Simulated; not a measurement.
## Magnetic state of MnAu from several starts

A self-consistent run ends on one state, which hangs on the start. Several orders of MnAu are therefore started and their energies compared.

Calculated with an electronic-structure code; r²SCAN; plane-wave spin-polarised DFT, collinear, default PAW files, self-consistent single point.

In doubt: warnings of the run leave room for a lower electronic state (step 3), so energies may not be the lowest and differences between runs may mislead.

### 1. Starting point

It takes space group P4/mmm (No. 123, tetragonal). The conventional cell has a = 3.189 Å, b = 3.189 Å, c = 3.310 Å, α = 90.00°, β = 90.00°, γ = 90.00°. Nearest to Mn lie 8 Au at 2.80 Å. Nearest to Au lie 8 Mn at 2.80 Å. Farther neighbours are not listed.

Structure file:

```cif
data_structure
_symmetry_space_group_name_H-M 'P 1'
_symmetry_Int_Tables_number 1
_cell_length_a 3.1887
_cell_length_b 3.1887
_cell_length_c 3.3099
_cell_angle_alpha 90.000
_cell_angle_beta 90.000
_cell_angle_gamma 90.000
_cell_volume 33.65
loop_
_atom_site_label
_atom_site_type_symbol
_atom_site_fract_x
_atom_site_fract_y
_atom_site_fract_z
_atom_site_occupancy
Mn1 Mn 0.50000 0.50000 0.50000 1
Au2 Au 0.00000 0.00000 0.00000 1
```

### 2. Start 1: ferro +

A self-consistent run from these starting moments shows which magnetic state they lead to.

All moments start parallel, the simplest order.

Contents of input.yaml:

```yaml
crystal:
  lattice:
    - [3.188725, 0.0, 0.0]
    - [0.0, 3.188725, 0.0]
    - [0.0, 0.0, 3.309863]
  atoms:
    - { symbol: Mn, position: [0.5, 0.5, 0.5], spin: 3.5 }
    - { symbol: Au, position: [0.0, 0.0, 0.0] }
magnetization:
  spin_polarized: true
kpoints:
  mp_grid: { grid: [10, 10, 10] }
hamiltonian:
  xc: r2scan
scf:
  occupations: { method: fermi_dirac, width: 0.1 }
checkpoint:
  write: ground.run
  compress: false
  write_wavefunctions: false
  write_every: 100000
```

Launch:

```console
$ dft run input.yaml --threads 2 --pin off --max-ram 5120MiB --backend cpu --events-out ev --progress --plain --runs-dir out
```

Numbers of over 12 decimals in the logs are rounded to 6 here.

Output:

```text
Engine: dft, aarch64-unknown-linux-gnu
Pseudopotentials: kind: paw
Pseudopotential: Mn, paw, valence charge 15, recommended cutoff 500 eV (meta_gga), Mn.paw
Pseudopotential: Au, paw, valence charge 19, recommended cutoff 500 eV (meta_gga), Au.paw
Functional definition: r2SCAN
  parameter k0 = 0.174
  parameter k1 = 0.065
  parameter a1 = 4.9479
  exchange = r2scan_x(k0 = k0, k1 = k1, a1 = a1)
  correlation = r2scan_c
Crystal: 2 atoms, lattice volume = 33.655 Å³
Basis set: ecut = 500 eV, 857 PW (Γ), exchange–correlation on 96×96×100 points (64 copies of the dense FFT grid, shifted against one another)
Bands: 23, of which v1, the nominal top of the filled ones, is band 17 counted from 1 (16 counted from 0)
Symmetry: 16 space group operations
Space group: P4/mmm (ITA 123), of the structure as read, at distance tolerance 3.2e-5 Å
Magnetic group: BNS 123.339 (UNI 999), of the structure as read, at distance tolerance 3.2e-5 Å
k-points: 126 of 1000
Non-local potential: Mn, projectors of the file, l = 0: 3, l = 1: 2, l = 2: 3, l = 3: 1
Non-local potential: Au, projectors of the file, l = 0: 3, l = 1: 2, l = 2: 2, l = 3: 1
PAW form: soft (Blöchl's): semilocal exchange-correlation on the pseudo side does not see the compensation charge
PAW frozen core: Mn, regenerated for the run's functional (the file was generated under x = pbe(κ = 0.804, μ = 0.219515), c = pbe(β = 0.066725))
PAW frozen core: Au, regenerated for the run's functional (the file was generated under x = pbe(κ = 0.804, μ = 0.219515), c = pbe(β = 0.066725))
PAW one-centre angular grid: Mn, 590 points (default); XC on 160 Gauss nodes
PAW one-centre angular grid: Au, 590 points (default); XC on 160 Gauss nodes
Initial density: superposition of atomic densities (chi_scale 0.1, normalization cell, long waves kept (reshape's long-wave potential 0.00 eV rms))
Starting moments: Σ|m| = 3.5 μB on 1 of 2 sites
Initial wavefunctions: pseudopotential atomic-orbital guess
Functional: x = r2scan, c = r2scan; τ floored in thin density (d = 2e-4 eV/Å³)
SCF iter   1: F=—  HF=-17071.615916 eV  |F-HF|=—  |Δ(HF+E_count)|=         —  Δρ=1.69e-1 (↑1.69e-1 ↓1.43e-1)  dr2=4.48e1  dr2_τ=3.25e-1  dr2_m=3.97e-1  M=3.802 μB ∫|m|=3.850 μB  β_m=1.00  ethr=3.10e-3  ⟨swp⟩=4.2  Hψ=21005  notcnv=0
Mixer restart at iter 1: flushing history
preconditioner: auto → none  [metal: Δε(μ)=0.001 eV  Ē_g=8.115 eV  σ=0.100 eV  W_gap=0.00  n_scr=6 (ndim 8)  ℏωp=27.2 eV  f_vac=0.000  D(μ)=3.67/eV (n_scr^D=56)  sad-step TF]
SCF iter   2: F=—  HF=-17068.436618 eV  |F-HF|=—  |Δ(HF+E_count)|=    3.18e0  Δρ=6.30e-2 (↑6.30e-2 ↓4.63e-2)  dr2=6.94e0  dr2_τ=1.01e-1  dr2_m=4.16e-2  M=3.937 μB ∫|m|=4.091 μB  β_m=1.00  ethr=3.10e-3  ⟨swp⟩=3.1  Hψ=14447  notcnv=0  defer=16  κ⁻¹=1.0e0(r=1)
SCF iter   3: F=—  HF=-17067.603802 eV  |F-HF|=—  |Δ(HF+E_count)|=   8.33e-1  Δρ=1.71e-2 (↑1.71e-2 ↓1.37e-2)  dr2=3.21e-1  dr2_τ=3.12e-3  dr2_m=2.47e-3  M=4.054 μB ∫|m|=4.277 μB  β_m=1.00  ethr=3.10e-3  ⟨swp⟩=3.1  Hψ=11765  notcnv=0  defer=25  κ⁻¹=2.1e-2(r=2)
SCF iter   4: F=—  HF=-17067.721081 eV  |F-HF|=—  |Δ(HF+E_count)|=   1.17e-1  Δρ=1.33e-2 (↑8.99e-3 ↓1.33e-2)  dr2=5.20e-2  dr2_τ=2.57e-3  dr2_m=8.96e-3  M=4.159 μB ∫|m|=4.385 μB  β_m=1.00  ethr=9.45e-4  ⟨swp⟩=2.2  Hψ=10079  notcnv=0  defer=24  κ⁻¹=2.4e-3(r=3)
SCF iter   5: F=—  HF=-17067.965512 eV  |F-HF|=—  |Δ(HF+E_count)|=         —  Δρ=1.18e-2 (↑5.63e-3 ↓1.18e-2)  dr2=2.27e-2  dr2_τ=9.31e-4  dr2_m=1.74e-2  M=4.289 μB ∫|m|=4.521 μB  β_m=1.00  ethr=1.53e-4  ⟨swp⟩=2.0  Hψ=11759  notcnv=0  defer=24
Mixer restart at iter 5: flushing history
SCF iter   6: F=—  HF=-17067.998898 eV  |F-HF|=—  |Δ(HF+E_count)|=   3.34e-2  Δρ=3.82e-3 (↑1.89e-3 ↓3.82e-3)  dr2=3.36e-3  dr2_τ=1.75e-4  dr2_m=9.60e-4  M=4.305 μB ∫|m|=4.541 μB  β_m=1.00  ethr=6.67e-5  ⟨swp⟩=2.5  Hψ=10448  notcnv=0  defer=24  κ⁻¹=1.0e0(r=1)
SCF iter   7: F=—  HF=-17068.045158 eV  |F-HF|=—  |Δ(HF+E_count)|=   4.63e-2  Δρ=2.19e-3 (↑1.35e-3 ↓2.19e-3)  dr2=2.57e-3  dr2_τ=4.61e-5  dr2_m=1.09e-4  M=4.317 μB ∫|m|=4.555 μB  β_m=1.00  ethr=9.87e-6  ⟨swp⟩=2.0  Hψ=11732  notcnv=0  defer=22  κ⁻¹=3.5e-2(r=2)
SCF iter   8: F=—  HF=-17068.062722 eV  |F-HF|=—  |Δ(HF+E_count)|=   1.76e-2  Δρ=1.68e-3 (↑9.94e-4 ↓1.68e-3)  dr2=1.67e-3  dr2_τ=2.24e-5  dr2_m=7.50e-5  M=4.322 μB ∫|m|=4.561 μB  β_m=1.00  ethr=7.56e-6  ⟨swp⟩=2.0  Hψ=8755  notcnv=0  defer=22  κ⁻¹=3.1e-3(r=3)
SCF iter   9: F=—  HF=-17068.087803 eV  |F-HF|=—  |Δ(HF+E_count)|=   2.51e-2  Δρ=5.32e-4 (↑4.13e-4 ↓5.32e-4)  dr2=3.54e-4  dr2_τ=2.41e-6  dr2_m=2.71e-6  M=4.337 μB ∫|m|=4.575 μB  β_m=1.00  ethr=4.92e-6  ⟨swp⟩=2.0  Hψ=11454  notcnv=0  defer=22  κ⁻¹=5.4e-4(r=4)
SCF iter  10: F=—  HF=-17068.090517 eV  |F-HF|=—  |Δ(HF+E_count)|=   2.71e-3  Δρ=1.30e-4 (↑7.65e-5 ↓1.30e-4)  dr2=8.53e-6  dr2_τ=1.46e-7  dr2_m=1.02e-6  M=4.343 μB ∫|m|=4.581 μB  β_m=1.00  ethr=1.04e-6  ⟨swp⟩=2.0  Hψ=10335  notcnv=0  defer=22  κ⁻¹=7.8e-5(r=5)
SCF iter  11: F=—  HF=-17068.090513 eV  |F-HF|=—  |Δ(HF+E_count)|=   3.92e-6  Δρ=6.40e-5 (↑5.51e-5 ↓6.40e-5)  dr2=3.88e-6  dr2_τ=3.41e-8  dr2_m=2.05e-8  M=4.344 μB ∫|m|=4.582 μB  β_m=1.00  ethr=2.51e-8  ⟨swp⟩=2.0  Hψ=9858  notcnv=0  defer=22  κ⁻¹=1.0e-5(r=6)
SCF iter  12: F=—  HF=-17068.090532 eV  |F-HF|=—  |Δ(HF+E_count)|=   1.84e-5  Δρ=3.19e-5 (↑2.23e-5 ↓3.19e-5)  dr2=6.38e-7  dr2_τ=9.38e-9  dr2_m=3.54e-8  M=4.343 μB ∫|m|=4.581 μB  β_m=1.00  ethr=1.14e-8  ⟨swp⟩=2.0  Hψ=10215  notcnv=0  defer=22  κ⁻¹=6.8e-6(r=7)
SCF iter  13: F=—  HF=-17068.090537 eV  |F-HF|=—  |Δ(HF+E_count)|=   5.48e-6  Δρ=8.20e-6 (↑8.20e-6 ↓5.30e-6)  dr2=2.72e-8  dr2_τ=6.56e-10  dr2_m=2.13e-9  M=4.344 μB ∫|m|=4.582 μB  β_m=1.00  ethr=1.88e-9  ⟨swp⟩=2.0  Hψ=9980  notcnv=0  defer=22  κ⁻¹=4.8e-7(r=8)
SCF iter  14: F=—  HF=-17068.090537 eV  |F-HF|=—  |Δ(HF+E_count)|=   2.15e-8  Δρ=3.65e-6 (↑3.65e-6 ↓3.03e-6)  dr2=5.00e-9  dr2_τ=2.52e-10  dr2_m=2.28e-10  M=4.344 μB ∫|m|=4.582 μB  β_m=1.00  ethr=8.01e-11  ⟨swp⟩=2.1  Hψ=9099  notcnv=0  defer=22  κ⁻¹=3.6e-6(r=8)
SCF iter  15: F=—  HF=-17068.090537 eV  |F-HF|=—  |Δ(HF+E_count)|=   1.55e-7  Δρ=1.32e-6 (↑1.32e-6 ↓1.15e-6)  dr2=5.11e-10  dr2_τ=2.44e-11  dr2_m=7.64e-11  M=4.344 μB ∫|m|=4.582 μB  β_m=1.00  ethr=1.47e-11  ⟨swp⟩=2.0  Hψ=10207  notcnv=0  defer=22  κ⁻¹=4.5e-7(r=8)
SCF iter  16: F=-17068.090537 eV  HF=-17068.090537 eV  |F-HF|=1.12e-9  |Δ(HF+E_count)|=   9.77e-9  Δρ=5.50e-7 (↑5.50e-7 ↓4.11e-7)  dr2=1.61e-10  dr2_τ=3.12e-12  dr2_m=6.80e-12  M=4.344 μB ∫|m|=4.582 μB  ethr=1.50e-12  ⟨swp⟩=1.6  Hψ=17319  notcnv=0
SCF 1 converged in 16 iterations: F = -17068.090537 eV  dr2 = 1.61e-10
  greatest PAW one-centre occupation: 1.004 electrons in one spin orbital (limit 2), on the Mn atom at site 0 (counted from 0), in its partial waves of l = 1
this state was not tested for a lower state beside it, because the mixer in use, unlike msr1, does not test its closes by its own steps (another_mixer; see scf.mixing.algorithm and scf.lower_state_search)
SCF converged after 16 iterations
Magnetization: 4.3436 μB (19.1718 up, 14.8282 down)
Absolute magnetization: 4.5833 μB (∫|ρ↑−ρ↓|, with the PAW one-centre terms)
Spin contamination: 0.1713 ħ² per cell (⟨S²⟩ above its minimum at these occupations)
Per-site moments (μB) at R_I (Å): [(4.221501, 1.153731), (0.074033, 1.153731)]
Free energy (F): -17068.090537 eV
Harris-Foulkes:  -17068.090537 eV  (|F-HF|=1.12e-9)
Internal energy: -17068.064067 eV  (E = F + TS)
E sigma→0 (E₀):  -17068.077302 eV
Entropy (-TS):   -0.026470 eV (-13.235 meV/atom)
Fermi energy:    17.130068 eV
--- Per-component energies (eV) ---
  E_band       = -533.988583
  E_kinetic    = 903.252324
  E_local      = -3763.189256  (includes V_loc(G=0)·N_el)
  E_nonlocal   = 325.786752
  E_hartree    = 1565.837350
  E_xc         = -326.017988
  E_vxc        = -466.424217  (∫ρ·V_xc dr)
  E_paw        = -11046.328888  (= ΣΔE_a)
  E_vpaw       = -697.557199  (= ΣTr[D̂ρ^β])
  E_aug_tail   = 0.000694  (compensation charges beyond the density's cutoff)
  E_vtau       = 32.467208  (kinetic-family band-sum trace: ∫τ·v_τ [+ j·A + Jᵃ·Aᵃ] dr)
  E_ewald      = -4726.945689
  E_core_change = -0.459367  (= ΣΔE_core)
  E_smearing   = -0.026470  (= −TS)
  E_closure    = 0.000000  (closes the sum)
  Σ components = -17068.090537   (vs F -17068.090537, Δ=0.00e0)
```

Wall time 34 s (2 threads of Arm Neoverse N1, shared host); peak memory 0.61 GiB.

Reading the cycles: dr2 is the Hartree energy of the density residual (eV), the measure of convergence; HF is the Harris–Foulkes estimate of the energy, which meets the free energy F at convergence.

Site moment by atom:

```
atom  site moment (μB)
 Mn1              4.22
 Au2              0.07
```

The run ends ferromagnetic, with moments up to 4.22 μB.

### 3. Run 2 (antiferro q=(0,1/2,1/2) +−)

Wavevectors q are in fractions of the reciprocal vectors of the first cell as typed.

Opposed moments come next; the k mesh has the same density, so that energies compare.

This order needs a doubled cell of 4 atoms.

input.yaml, the sections that differ from step 2:

```yaml
crystal:
  lattice:
    - [3.188725, 0.0, 0.0]
    - [0.0, 6.37745, 0.0]
    - [0.0, 3.188725, 3.309863]
  atoms:
    - { symbol: Mn, position: [0.5, 0.0, 0.5], spin: 3.5 }
    - { symbol: Mn, position: [0.5, 0.5, 0.5], spin: -3.5 }
    - { symbol: Au, position: [0.0, 0.0, 0.0] }
    - { symbol: Au, position: [0.0, 0.5, 0.0] }
kpoints:
  mp_grid: { grid: [10, 5, 10] }
# magnetization, hamiltonian, scf, checkpoint: as in step 2
```

Output:

```text
[...]
Crystal: 4 atoms, lattice volume = 67.309 Å³
Basis set: ecut = 500 eV, 1713 PW (Γ), exchange–correlation on 96×192×144 points (64 copies of the dense FFT grid, shifted against one another)
Bands: 45, of which v1, the nominal top of the filled ones, is band 34 counted from 1 (33 counted from 0)
Symmetry: 8 space group operations
[...]
k-points: 108 of 500
[...]
Starting moments: Σ|m| = 7 μB on 2 of 4 sites
Starting magnetic order: antiferromagnet; a translation exchanges its spin sublattices: spin-degenerate at every k-point
[...]
SCF iter   1: F=—  HF=-34143.132220 eV  |F-HF|=—  |Δ(HF+E_count)|=         —  Δρ=1.56e-1 (↑1.56e-1 ↓1.56e-1)  dr2=8.96e1  dr2_τ=6.40e-1  dr2_m=7.21e-1  M=0.000 μB ∫|m|=7.270 μB  β_m=0.30  ethr=3.10e-3  ⟨swp⟩=5.1  Hψ=15960  notcnv=0  defer=55
[...]
spin=Collinear: Kerker preconditioning applied to the charge; magnetization (m = ρ↑ − ρ↓) channel mixes plain (no charge-response kernel on spin).
SCF iter   2: F=—  HF=-34136.958940 eV  |F-HF|=—  |Δ(HF+E_count)|=    6.17e0  Δρ=6.21e-2 (↑6.21e-2 ↓6.21e-2)  dr2=1.37e1  dr2_τ=2.03e-1  dr2_m=6.03e-1  M=0.000 μB ∫|m|=7.859 μB  β_m=0.30  ethr=3.10e-3  ⟨swp⟩=3.1  Hψ=11176  notcnv=0  defer=132  κ⁻¹=1.0e0(r=1)
[...]
SCF iter  18: F=-34135.969545 eV  HF=-34135.969545 eV  |F-HF|=2.18e-9  |Δ(HF+E_count)|=   2.28e-9  Δρ=1.56e-6 (↑1.56e-6 ↓1.56e-6)  dr2=5.14e-9  dr2_τ=2.42e-11  dr2_m=1.33e-10  M=0.000 μB ∫|m|=8.989 μB  ethr=4.02e-12  ⟨swp⟩=1.9  Hψ=13826  notcnv=0
SCF 1 converged in 18 iterations: F = -34135.969545 eV  dr2 = 5.14e-9
[...]
WARN: an SCF from ferromagnetic starting moments (-4.26, -4.26, 0.00, 0.00 Bohr magnetons, atom by atom) was not made, by what the run has read of turns of its moments that order reads lower: the deck asks for what bars it, or types moments that do (magnetization.spin_polarized, in the input reference, names some of the keys), or the run goes by scf.lower_state_search: light, the default, which as a rule tries one only behind a close that has lost an order of both signs, or on which an open d or half-filled 4f shell of a PAW file has lost a moment that was set nearer to Hund's than to what is left; [rest of the remark cut]
[...]
SCF converged after 18 iterations
Magnetization: 0.0000 μB (34.0000 up, 34.0000 down)
Absolute magnetization: 8.9891 μB (∫|ρ↑−ρ↓|, with the PAW one-centre terms)
[...]
Per-site moments (μB) at R_I (Å): [(4.270493, 1.153731), (-4.270493, 1.153731), (-3.4441374068978586e-17, 1.153731), (3.4441374068978586e-17, 1.153731)]
Free energy (F): -34135.969545 eV
[...]
Internal energy: -34135.895833 eV  (E = F + TS)
E sigma→0 (E₀):  -34135.932689 eV
Entropy (-TS):   -0.073713 eV (-18.428 meV/atom)
Fermi energy:    17.235774 eV
[...]
```

Run time: 78 s. Hardware: 2 threads; peak memory 1 GiB.

Site moment by atom:

```
atom  site moment (μB)
 Mn1              4.27
 Mn2             -4.27
 Au3              0.00
 Au4              0.00
```

The run ends antiferromagnetic, with moments up to 4.27 μB, 52.9 meV an atom above the first run in free energy.

### 4. Run 3 (antiferro q=(1/2,1/2,1/2) +−)

The density is converged from the given moments; the state reached depends on that start.

The cell is doubled to 4 atoms to hold this order.

This run holds the same structure in another cell (a 3.189 → 6.377 Å, b 6.377 → 4.510 Å, α 46.1 → 60.6°, β 90.0 → 46.1°, γ 90.0 → 45.0°).

input.yaml, the sections that differ from step 3:

```yaml
crystal:
  lattice:
    - [6.37745, 0.0, 0.0]
    - [3.188725, 3.188725, 0.0]
    - [3.188725, 0.0, 3.309863]
  atoms:
    - { symbol: Mn, position: [0.75, 0.5, 0.5], spin: 3.5 }
    - { symbol: Mn, position: [0.25, 0.5, 0.5], spin: -3.5 }
    - { symbol: Au, position: [0.0, 0.0, 0.0] }
    - { symbol: Au, position: [0.5, 0.0, 0.0] }
kpoints:
  mp_grid: { grid: [5, 10, 10] }
# magnetization, hamiltonian, scf, checkpoint: as in step 3
```

Output:

```text
[...]
Crystal: 4 atoms, lattice volume = 67.309 Å³
Basis set: ecut = 500 eV, 1721 PW (Γ), exchange–correlation on 192×144×144 points (64 copies of the dense FFT grid, shifted against one another)
Bands: 45, of which v1, the nominal top of the filled ones, is band 34 counted from 1 (33 counted from 0)
Symmetry: 16 space group operations
[...]
k-points: 63 of 500
[...]
Absolute magnetization: 9.0623 μB (∫|ρ↑−ρ↓|, with the PAW one-centre terms)
[...]
Per-site moments (μB) at R_I (Å): [(4.256508, 1.153731), (-4.256508, 1.153731), (-1.8559414597573327e-16, 1.153731), (1.855941459757333e-16, 1.153731)]
Free energy (F): -34136.321915 eV
[...]
Internal energy: -34136.262889 eV  (E = F + TS)
E sigma→0 (E₀):  -34136.292402 eV
Entropy (-TS):   -0.059026 eV (-14.757 meV/atom)
Fermi energy:    17.094398 eV
[...]
[key lines of the parts left out:]
SCF converged after 18 iterations
Magnetization: 0.0000 μB (34.0000 up, 34.0000 down)
```

Run time: 54 s. Hardware: 2 threads; peak memory 0.93 GiB; 1.8 min of CPU time.

Site moment by atom:

```
atom  site moment (μB)
 Mn1              4.26
 Mn2             -4.26
 Au3              0.00
 Au4              0.00
```

The run ends antiferromagnetic, with moments up to 4.26 μB, 35.2 meV an atom below the first run in free energy.

[end of part 1 of 2]

[Logs and program files are shortened in this print: banners, set-up blocks, solver, clock and traceback lines can be left out without a mark of their own.]

[Logs are printed without paths, hosts, clocks, repeated set-up lines and the standing remarks that a program may print on its own settings, such as how far it seeks lower states.]

[Hosts, paths, dates, database ids (printed as entryN), source tags and the programs' standing remarks are cut or masked in the printed files.]

[Where a cell is said to come from a database of computed structures, the database is the Materials Project.]
